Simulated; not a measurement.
## Amorphous carbon (141 atoms): cheaper and dearer calculations compared

Aim: see how far forces, energy and pressure of amorphous carbon (141 atoms) move when the settings change, and what each change costs. A setting counts as converged where the r.m.s. difference of forces stays under 1 % of the r.m.s. force.

Main program and level: unnamed code; Kohn-Sham DFT, PBE, PAW (set soft_2), plane waves.

**1. The structure**

The cell holds 141 atoms: 141 C. Cell: a = 9.729 Å, b = 9.729 Å, c = 9.729 Å, α = 90.0°, β = 90.0°, γ = 90.0°. 141 atoms (141 C) placed at random at 3.05 g/cm³, melted at 5500 K for 10 ps at fixed volume with the Tersoff potential (Tersoff, Phys. Rev. B 39, 5566 (1989)). Quenched from 5500 K to 100 K at 100 K/ps and fixed volume, held 5 ps, then minimised at fixed cell.

What the set-up can't give: The quench rate of 100 K/ps is orders of magnitude faster than experiment, which tends to freeze in extra defects. The network of bonds at the start is that of the classical potential that made the cell, and needn't be the one that DFT or experiment would give.

**2. Plane-wave single point**

The first run fixes the reference, at a cutoff of 420 eV.

Contents of input.yaml:

```yaml
crystal:
  lattice:
    - [9.7288, 0.0, 0.0]
    - [0.0, 9.7288, 0.0]
    - [0.0, 0.0, 9.7288]
  atoms:
    - { symbol: C, position: [0.53614, 0.20289, 0.16149] }
    - { symbol: C, position: [0.28233, 0.10593, 0.17046] }
    - { symbol: C, position: [0.17612, 0.40654, 0.73246] }
    - { symbol: C, position: [0.40958, 0.87067, 0.03555] }
    - { symbol: C, position: [0.03282, 0.27654, 0.15994] }
    - { symbol: C, position: [0.27354, 0.93554, 0.70898] }
    - { symbol: C, position: [0.93493, 0.32557, 0.80821] }
    - { symbol: C, position: [0.82541, 0.79099, 0.46629] }
    - { symbol: C, position: [0.51448, 0.46537, 0.37357] }
    - { symbol: C, position: [0.95426, 0.97893, 0.99888] }
    - { symbol: C, position: [0.01493, 0.63123, 0.8571] }
    - { symbol: C, position: [0.25517, 0.37581, 0.07983] }
    - { symbol: C, position: [0.19048, 0.98146, 0.13665] }
    - { symbol: C, position: [0.99471, 0.17459, 0.40363] }
    - { symbol: C, position: [0.16917, 0.43991, 0.57102] }
    - { symbol: C, position: [0.75216, 0.92499, 0.84383] }
    - { symbol: C, position: [0.80094, 0.52995, 0.97538] }
    - { symbol: C, position: [0.4988, 0.32117, 0.65161] }
    - { symbol: C, position: [0.15129, 0.64495, 0.29746] }
    - { symbol: C, position: [0.96835, 0.22243, 0.53618] }
    - { symbol: C, position: [0.04397, 0.16007, 0.64657] }
    - { symbol: C, position: [0.7285, 0.21968, 0.5578] }
    - { symbol: C, position: [0.21397, 0.89909, 0.26844] }
    - { symbol: C, position: [0.42226, 0.19442, 0.59494] }
    - { symbol: C, position: [0.78328, 0.67621, 0.9466] }
    - { symbol: C, position: [0.8841, 0.66662, 0.22939] }
    - { symbol: C, position: [0.14342, 0.16641, 0.94213] }
    - { symbol: C, position: [0.62107, 0.93513, 0.19389] }
    - { symbol: C, position: [0.93041, 0.33105, 0.06247] }
    - { symbol: C, position: [0.7912, 0.97965, 0.98988] }
    - { symbol: C, position: [0.562, 0.32595, 0.40253] }
    - { symbol: C, position: [0.98501, 0.14071, 0.19089] }
    [... 103 atom lines left out ...]
    - { symbol: C, position: [0.63285, 0.70625, 0.31961] }
    - { symbol: C, position: [0.50477, 0.3335, 0.10304] }
    - { symbol: C, position: [0.84857, 0.30576, 0.55689] }
    - { symbol: C, position: [0.59067, 0.93513, 0.78361] }
    - { symbol: C, position: [0.40418, 0.36586, 0.87457] }
    - { symbol: C, position: [0.92511, 0.48058, 0.03967] }
kpoints:
  mp_grid: { grid: [2, 2, 2] }
hamiltonian:
  xc: pbe
scf:
  occupations: { method: fermi_dirac, width: 0.05 }
output:
  forces: true
  stress: true
  populations: true
  dos:
    method: { smearing: { sigma: 0.08 } }
    de: 0.1
    projected: { site_lists: { C: [C] } }
  eigenvalues: true
  write_density: true
  write_potential: true
  volumetric_format: npy
```

Launch:

```bash
$ dft run input.yaml --threads 4 --pin off --max-ram 8192MiB --backend cpu --events-out ev --progress --plain --runs-dir out
```

Numbers of over 12 decimals in the logs are rounded to 6 here.

What it wrote:

```text
Engine: dft, aarch64-unknown-linux-gnu
Pseudopotentials: kind: paw
Pseudopotential: C, paw, valence charge 4, recommended cutoff 420 eV (normal), C.paw
Functional definition: PBE
  parameter kappa = 0.804
  parameter beta = 0.066725
  exchange = pbe_x(kappa = kappa, mu = beta*pi^2/3)
  correlation = pbe_c(beta = beta)
Crystal: 141 atoms, lattice volume = 920.827 Å³
Basis set: ecut = 420 eV, 17941 PW (Γ), exchange–correlation on 144×144×144 points (8 copies of the dense FFT grid, shifted against one another)
Bands: 423, of which v1, the nominal top of the filled ones, is band 282 counted from 1 (281 counted from 0)
Symmetry: 1 space group operations
Space group: P1 (ITA 1), of the structure as read, at distance tolerance 9.7e-5 Å
k-points: 8
Non-local potential: C, projectors of the file, l = 0: 2, l = 1: 2, l = 2: 1
PAW form: soft (Blöchl's): semilocal exchange-correlation on the pseudo side does not see the compensation charge
PAW one-centre angular grid: C, 110 points (default); XC on 64 Gauss nodes
Initial density: superposition of atomic densities (neutral atoms: chi_scale 0, normalization atom), corrected by the library's trained network
Initial wavefunctions: pseudopotential atomic-orbital guess
Functional: x = pbe(κ = 0.804, μ = 0.219515), c = pbe(β = 0.066725)
SCF iter   1: F=—  HF=-35234.431287 eV  |F-HF|=—  |Δ(HF+E_count)|=         —  Δρ=1.80e-2  dr2=5.12e0  ethr=1.77e-3  ⟨swp⟩=6.0  Hψ=13813  notcnv=0  defer=778
preconditioner: auto → Kerker (q_TF=auto, 2.514 Å⁻¹)  [metal: Δε(μ)=0.004 eV  Ē_g=14.933 eV  σ=0.050 eV  W_gap=0.02  n_scr=250 (ndim 8)  ℏωp=29.1 eV  f_vac=0.000  D(μ)=30.03/eV (n_scr^D=250)]
SCF iter   2: F=—  HF=-35234.001875 eV  |F-HF|=—  |Δ(HF+E_count)|=   4.29e-1  Δρ=9.08e-3  dr2=1.74e0  ethr=9.07e-4  ⟨swp⟩=1.0  Hψ=3896  notcnv=0  defer=861
SCF iter   3: F=—  HF=-35233.790740 eV  |F-HF|=—  |Δ(HF+E_count)|=   2.11e-1  Δρ=2.28e-3  dr2=1.09e-1  ethr=3.08e-4  ⟨swp⟩=3.0  Hψ=4156  notcnv=0  defer=880
SCF iter   4: F=—  HF=-35233.777961 eV  |F-HF|=—  |Δ(HF+E_count)|=   1.28e-2  Δρ=1.10e-3  dr2=2.51e-2  ethr=1.93e-5  ⟨swp⟩=3.0  Hψ=4546  notcnv=0  defer=891
SCF iter   5: F=—  HF=-35233.776282 eV  |F-HF|=—  |Δ(HF+E_count)|=   1.68e-3  Δρ=2.53e-4  dr2=2.90e-3  ethr=4.44e-6  ⟨swp⟩=1.9  Hψ=2483  notcnv=0  defer=891
SCF iter   6: F=—  HF=-35233.776042 eV  |F-HF|=—  |Δ(HF+E_count)|=   2.41e-4  Δρ=8.84e-5  dr2=2.57e-4  ethr=5.14e-7  ⟨swp⟩=2.8  Hψ=4006  notcnv=0  defer=891
SCF iter   7: F=—  HF=-35233.776053 eV  |F-HF|=—  |Δ(HF+E_count)|=   1.16e-5  Δρ=2.64e-5  dr2=2.44e-5  ethr=4.57e-8  ⟨swp⟩=2.8  Hψ=4291  notcnv=0  defer=891
SCF iter   8: F=—  HF=-35233.777397 eV  |F-HF|=—  |Δ(HF+E_count)|=   1.34e-3  Δρ=7.90e-6  dr2=1.90e-6  ethr=4.33e-9  ⟨swp⟩=1.5  Hψ=4189  notcnv=0  defer=910
SCF iter   9: F=—  HF=-35233.777397 eV  |F-HF|=—  |Δ(HF+E_count)|=   9.58e-9  Δρ=2.47e-6  dr2=1.73e-7  ethr=3.37e-10  ⟨swp⟩=2.4  Hψ=4126  notcnv=0  defer=910
SCF iter  10: F=-35233.777397 eV  HF=-35233.777397 eV  |F-HF|=6.53e-9  |Δ(HF+E_count)|=   1.08e-9  Δρ=6.96e-7  dr2=1.27e-8  ethr=1.77e-11  ⟨swp⟩=19.0  Hψ=25452  notcnv=0
SCF 1 converged in 10 iterations: F = -35233.777397 eV  dr2 = 1.27e-8
  greatest PAW one-centre occupation: 0.694 electrons in one spin orbital (limit 2), on the C atom at site 105 (counted from 0), in its partial waves of l = 0
SCF converged after 10 iterations
Free energy (F): -35233.777397 eV
Harris-Foulkes:  -35233.777397 eV  (|F-HF|=6.53e-9)
Internal energy: -35233.512597 eV  (E = F + TS)
E sigma→0 (E₀):  -35233.644997 eV
Entropy (-TS):   -0.264800 eV (-1.878 meV/atom)
Fermi energy:    11.653690 eV
--- Per-component energies (eV) ---
  E_band       = 1278.916245
  E_kinetic    = 12775.151682
  E_local      = -12150.518730  (includes V_loc(G=0)·N_el)
  E_nonlocal   = 3805.787505
  E_hartree    = 3084.491144
  E_xc         = -6779.533949
  E_vxc        = -8406.410435  (∫ρ·V_xc dr)
  E_paw        = -13971.097418  (= ΣΔE_a)
  E_vpaw       = -914.077933  (= ΣTr[D̂ρ^β])
  E_aug_tail   = 0.001036  (compensation charges beyond the density's cutoff)
  E_ewald      = -21997.793866
  E_smearing   = -0.264800  (= −TS)
  E_closure    = 0.000000  (closes the sum)
  Σ components = -35233.777397   (vs F -35233.777397, Δ=0.00e0)
--- Forces (eV/Å), atoms counted from 1 ---
  atom   1  C      0.73170987    -0.14704942     1.50607884
  atom   2  C      1.61226073     0.83327944     1.40899669
  atom   3  C     -0.50345059     0.11725626    -2.14651925
  atom   4  C     -1.16832212     0.30571788     1.46916221
  atom   5  C      0.78409837     1.12713967     0.28232688
  atom   6  C      0.26715589    -1.20936863     2.27890749
  atom   7  C     -1.21482172     0.97547518     0.70527006
  atom   8  C      0.28978112     0.44023101     0.72192469
  atom   9  C     -1.55701197     1.51293187     1.07401560
  atom  10  C      0.52626349    -0.47393385     0.57802061
  atom  11  C      2.33459226     0.11205012     2.06355235
  atom  12  C      0.72055205    -0.25837942     0.99309968
  atom  13  C      0.32367902     1.29966394    -1.17785035
  atom  14  C     -0.34165876     2.20418105     0.97808695
[...]
atom 140  C     -0.72708264    -0.00995720    -0.94049542
  atom 141  C      0.31633783    -0.51188150     1.38336537
  max |Σ_I F_I| component: 3.13e-5 eV/Å
--- Stress (GPa, compression-positive) ---
        2.241554       5.135094       1.162740
        5.135094      12.596783      -9.501085
        1.162739      -9.501085      -1.183086
  P = ⅓ Tr σ = 4.5518 GPa (45.518 kbar)
--- Band table (eV; the first three rows and the last of 8) ---
  k-point 0: bands = ["-9.8594", "-9.0538", "-8.8661", "-8.7898", [... 407 levels ...], "20.8217", "20.8475", "20.8541", "20.9271", "20.9836", "21.0370", "21.0632", "21.1120", "21.1511", "21.2085", "21.2821", "21.3055"]
[...]
--- Löwdin populations: 141 sites ---
  site symbol       q [e]
     0      C      3.9610
     1      C      3.9706
     2      C      4.0521
[...]
140      C      3.9724
  spilling = 0.006063 (of n_electrons = 564.000000)
```

Wall time 3.1 min (4 threads of Arm Neoverse V2, shared host); peak memory 5.4 GiB; 12 min of CPU time.

In the SCF lines HF is the Harris–Foulkes energy and dr2 the Hartree energy of the density residual, in eV; the loop may stop once dr2 is under the threshold and the program's other checks hold. Hψ counts applications of the Hamiltonian.

The program notes that it cut back its work space to fit the memory limit.

The run gave:

* free energy: -35233.7774 eV
* free energy per atom: -249.8849 eV/atom
* SCF cycles: 10
* pressure: 4.552 GPa
* r.m.s. force component: 1.292 eV/Å
* longest force: 4.384 eV/Å
* Fermi energy: 11.65 eV
* levels partly filled by over 2 per cent: 50
* spilling of the projection: 0.006063

The r.m.s. force component of 1.3 eV/Å and the pressure of 4.6 GPa set the scale for the differences below.

**3. Functional BLYP**

BLYP pairs Becke exchange with LYP correlation, a common choice for molecules and liquids; it tends to underbind solids.

This step: Kohn-Sham DFT, BLYP, PAW (set soft_2), plane waves.

input.yaml, the sections that differ from step 2:

```yaml
hamiltonian:
  xc: blyp
output:
  forces: true
  stress: true
  populations: true
  dos:
    method: { smearing: { sigma: 0.1 } }
    de: 0.1
    projected: { site_lists: { C: [C] } }
  eigenvalues: true
# crystal, kpoints, scf: as in step 2
```

What it wrote:

```text
[...]
Crystal: 141 atoms, lattice volume = 920.827 Å³
Basis set: ecut = 420 eV, 17941 PW (Γ), exchange–correlation on 144×144×144 points (8 copies of the dense FFT grid, shifted against one another)
Bands: 423, of which v1, the nominal top of the filled ones, is band 282 counted from 1 (281 counted from 0)
Symmetry: 1 space group operations
[...]
k-points: 8
[...]
SCF iter   1: F=—  HF=-35336.979664 eV  |F-HF|=—  |Δ(HF+E_count)|=         —  Δρ=2.45e-2  dr2=7.10e0  ethr=1.77e-3  ⟨swp⟩=6.0  Hψ=13482  notcnv=0  defer=795
[...]
SCF iter   9: F=—  HF=-35335.644219 eV  |F-HF|=—  |Δ(HF+E_count)|=   6.39e-8  Δρ=1.95e-6  dr2=1.27e-7  ethr=3.04e-10  ⟨swp⟩=3.0  Hψ=4345  notcnv=0  defer=918
SCF iter  10: F=-35335.644219 eV  HF=-35335.644219 eV  |F-HF|=5.94e-9  |Δ(HF+E_count)|=   6.32e-9  Δρ=5.81e-7  dr2=9.37e-9  ethr=1.77e-11  ⟨swp⟩=14.9  Hψ=17275  notcnv=0
SCF 1 converged in 10 iterations: F = -35335.644219 eV  dr2 = 9.37e-9
[...]
SCF converged after 10 iterations
Free energy (F): -35335.644219 eV
[...]
Internal energy: -35335.374160 eV  (E = F + TS)
E sigma→0 (E₀):  -35335.509189 eV
Entropy (-TS):   -0.270059 eV (-1.915 meV/atom)
Fermi energy:    12.055409 eV
[...]
Σ components = -35335.644219   (vs F -35335.644219, Δ=0.00e0)
--- Forces (eV/Å), atoms counted from 1 ---
  atom   1  C      0.68604663    -0.03233086     1.48485512
  atom   2  C      1.68180727     0.88938934     1.46346446
  atom   3  C     -0.54983943     0.05032979    -2.01733209
  atom   4  C     -1.12880987     0.42444000     1.34840648
[...]
atom 141  C      0.27912805    -0.53334074     1.39913930
  max |Σ_I F_I| component: 2.60e-5 eV/Å
--- Stress (GPa, compression-positive) ---
        9.671211       5.442802       1.151640
        5.442803      20.793631      -9.998913
        1.151641      -9.998912       6.229340
  P = ⅓ Tr σ = 12.2314 GPa (122.314 kbar)
--- Band table (eV; the first three rows and the last of 8) ---
[...]
--- Löwdin populations: 141 sites ---
  site symbol       q [e]
     0      C      3.9545
     1      C      3.9707
     2      C      4.0532
[...]
140      C      3.9670
  spilling = 0.006495 (of n_electrons = 564.000000)
```

Elapsed: 3 min, on 4 threads; peak memory 5.4 GiB; 12 min of CPU time.

Forces differ from the reference by 96 meV/Å r.m.s., 7.4 % of their size; the pressure by +7.7 GPa.

**4. Support functions medium**

With localised support functions most steps grow linearly with size, though the diagonalisation grows faster unless the density matrix is cut; this run measures error and cost at this size. The level medium gives here a grid of 48×48×48 points and a radius of 3.07 Å.

This step: Kohn-Sham DFT, PBE, PAW (set soft_2), localised support functions (medium).

input.yaml, the sections that differ from step 3:

```yaml
hamiltonian:
  xc: pbe
scf:
  occupations: { method: fermi_dirac, width: 0.05 }
  eigensolver: { kind: { support_functions: { accuracy: medium } } }
  max_iter: 150
output:
  forces: true
  stress: true
  eigenvalues: true
# crystal, kpoints: as in step 3
```

What it wrote:

```text
Warning: scf.eigensolver.kind.support_functions: disabling space-group detection — the functions' gradient is summed over unrotated k-points, so no spatial operation reduces the k-mesh or symmetrises the density; time reversal is kept, so that k and −k are solved as one point where they differ and the mesh holds both, and exact exchange and, on two spinor components, a DFT+U term hold to it where the run has them: [...]
settings of this run that can trade accuracy for cost: scf.eigensolver.kind.support_functions [...]
[...]
Crystal: 141 atoms, lattice volume = 920.827 Å³
Basis set: ecut = 420 eV, 17941 PW (Γ), exchange–correlation on 144×144×144 points (8 copies of the dense FFT grid, shifted against one another)
Bands: 339, of which v1, the nominal top of the filled ones, is band 282 counted from 1 (281 counted from 0)
Symmetry: 1 space group operations
k-points: 8
[...]
Eigensolver: Support functions (medium, 48×48×48 points, laid for a spacing of at most 0.228497 Å, radius 3.067305 Å, 1 species' potentials softened for the grid, 1 wholly corrected for its errors in the mean over positions, 1 with the egg-box correction, energy correction by stochastic trace)
[...]
SCF iter   1: F=—  HF=-35233.945299 eV  |F-HF|=—  |Δ(HF+E_count)|=         —  Δρ=1.18e-1  dr2=1.22e2  ethr=1.00e-1
[...]
SCF iter  13: F=—  HF=-35234.272687 eV  |F-HF|=—  |Δ(HF+E_count)|=   1.30e-3  Δρ=1.31e-5  dr2=3.34e-6  ethr=2.11e-9  κ⁻¹=5.6e-5(r=7)
SCF iter  14: F=-35234.273798 eV  HF=-35234.273798 eV  |F-HF|=5.32e-7  |Δ(HF+E_count)|=   1.11e-3  Δρ=7.19e-6  dr2=8.81e-7  ethr=5.91e-10
SCF 1 converged in 14 iterations: F = -35234.294122 eV  dr2 = 8.81e-7
[...]
SCF converged after 14 iterations
Stability not checked: this state was not tested for a lower state beside it, because the mixer in use, unlike msr1, does not test its closes by its own steps (another_mixer; see scf.mixing.algorithm and scf.lower_state_search)
Free energy (F): -35234.294122 eV
[...]
Internal energy: -35234.029429 eV  (E = F + TS)
E sigma→0 (E₀):  -35234.161775 eV
Entropy (-TS):   -0.264693 eV (-1.877 meV/atom)
Fermi energy:    11.652906 eV
[...]
Σ components = -35234.294122   (vs F -35234.294122, Δ=0.00e0)
--- Forces (eV/Å), atoms counted from 1 ---
  atom   1  C      0.73027608    -0.14657651     1.50603483
  atom   2  C      1.61331016     0.83371763     1.40912281
  atom   3  C     -0.50374647     0.11531646    -2.14553279
  atom   4  C     -1.16715989     0.30560685     1.46949554
[...]
atom 141  C      0.31579165    -0.51244543     1.38306384
  max |Σ_I F_I| component: 2.67e-3 eV/Å
--- Stress (GPa, compression-positive) ---
        2.222526       5.135974       1.161369
        5.135972      12.585788      -9.502765
        1.161369      -9.502758      -1.199644
  P = ⅓ Tr σ = 4.5362 GPa (45.362 kbar)
--- Band table (eV; the first three rows and the last of 8) ---
[...]
```

The job ended after 3.9 min (4 threads; peak memory 2.3 GiB; 15 min of CPU time).

The program notes that the band table was not solved further than the SCF left it and it switched symmetry off.

Keys that differ from the reference: support_functions.accuracy = "medium" and scf.max_iter = 150.

Forces differ from the reference by 1.1 meV/Å r.m.s., 0.083 % of their size, well within a tolerance of 1 %; the energy by -3.7 meV/atom.

**5. Γ point alone**

Dropping to Γ tests how far the cell itself samples the zone.

This step: Kohn-Sham DFT, PBE, PAW (set soft_2), plane waves.

input.yaml, the sections that differ from step 4:

```yaml
kpoints:
  mp_grid: { grid: [1, 1, 1] }
scf:
  occupations: { method: fermi_dirac, width: 0.05 }
output:
  forces: true
  stress: true
  populations: true
  dos:
    method: { smearing: { sigma: 0.08 } }
    de: 0.1
    projected: { site_lists: { C: [C] } }
  eigenvalues: true
# crystal, hamiltonian: as in step 4
```

What it wrote:

```text
[...]
Crystal: 141 atoms, lattice volume = 920.827 Å³
Basis set: ecut = 420 eV, 17941 PW (Γ), exchange–correlation on 144×144×144 points (8 copies of the dense FFT grid, shifted against one another)
Bands: 423, of which v1, the nominal top of the filled ones, is band 282 counted from 1 (281 counted from 0)
Symmetry: 1 space group operations
[...]
k-points: 1
[...]
SCF iter   1: F=—  HF=-35234.664504 eV  |F-HF|=—  |Δ(HF+E_count)|=         —  Δρ=1.94e-2  dr2=5.74e0  ethr=1.77e-3  ⟨swp⟩=6.0  Hψ=1729  notcnv=0  defer=95
[...]
SCF iter  10: F=-35233.920795 eV  HF=-35233.920795 eV  |F-HF|=2.14e-8  |Δ(HF+E_count)|=   2.88e-8  Δρ=1.09e-6  dr2=3.00e-8  ethr=1.77e-11  ⟨swp⟩=14.0  Hψ=2237  notcnv=0
SCF 1 converged in 10 iterations: F = -35233.920795 eV  dr2 = 3.00e-8
[...]
SCF converged after 10 iterations
Free energy (F): -35233.920795 eV
[...]
Internal energy: -35233.648230 eV  (E = F + TS)
E sigma→0 (E₀):  -35233.784513 eV
Entropy (-TS):   -0.272565 eV (-1.933 meV/atom)
Fermi energy:    11.718130 eV
[...]
--- Forces (eV/Å), atoms counted from 1 ---
  atom   1  C      0.65088204     0.09743829     1.51755710
  atom   2  C      1.73241517     0.75755926     1.42966703
  atom   3  C     -0.47318504     0.04312964    -2.19111547
  atom   4  C     -1.38332946     0.23867594     1.41548257
  atom   5  C      0.63822767     1.17357274     0.18724328
  atom   6  C      0.31338970    -1.43960845     2.01909241
  atom   7  C     -1.04320822     1.07586036     0.81112096
  atom   8  C      0.34637538     0.21977392     0.34767258
  atom   9  C     -1.58178138     1.49927197     0.92132281
  atom  10  C      0.60925410    -0.62497063     0.58201623
  atom  11  C      2.14194072     0.23124724     1.73378044
  atom  12  C      0.85491744    -0.33761532     1.03219220
  atom  13  C      0.20571463     1.22571205    -1.15716682
  atom  14  C     -0.39659034     2.73546589     0.67872035
[...]
atom 140  C     -0.56314482    -0.03249612    -1.10437396
  atom 141  C      0.27021223    -0.38999427     1.27732394
  max |Σ_I F_I| component: 5.05e-5 eV/Å
--- Stress (GPa, compression-positive) ---
        1.981090       5.042086       0.916295
        5.042086      12.181040      -9.263390
        0.916295      -9.263391      -0.859044
  P = ⅓ Tr σ = 4.4344 GPa (44.344 kbar)
--- Band table (eV) ---
[...]
--- Löwdin populations: 141 sites ---
  site symbol       q [e]
     0      C      3.9604
     1      C      3.9637
     2      C      4.0573
[...]
140      C      3.9717
  spilling = 0.006072 (of n_electrons = 564.000000)
```

Wall time 16 s (4 threads); peak memory 1.4 GiB.

Forces differ from the reference by 145 meV/Å r.m.s., 11 % of their size, far over a tolerance of 1 %; the energy by -1.0 meV/atom and the pressure by -0.12 GPa. The setting is coarser than the default on purpose.

[end of part 1 of 2]

[Logs are printed without paths, hosts, clocks, repeated set-up lines and the standing remarks that a program may print on its own settings, such as how far it seeks lower states.]

[Hosts, paths, dates, database ids (printed as entryN), source tags and the programs' standing remarks are cut or masked in the printed files.]
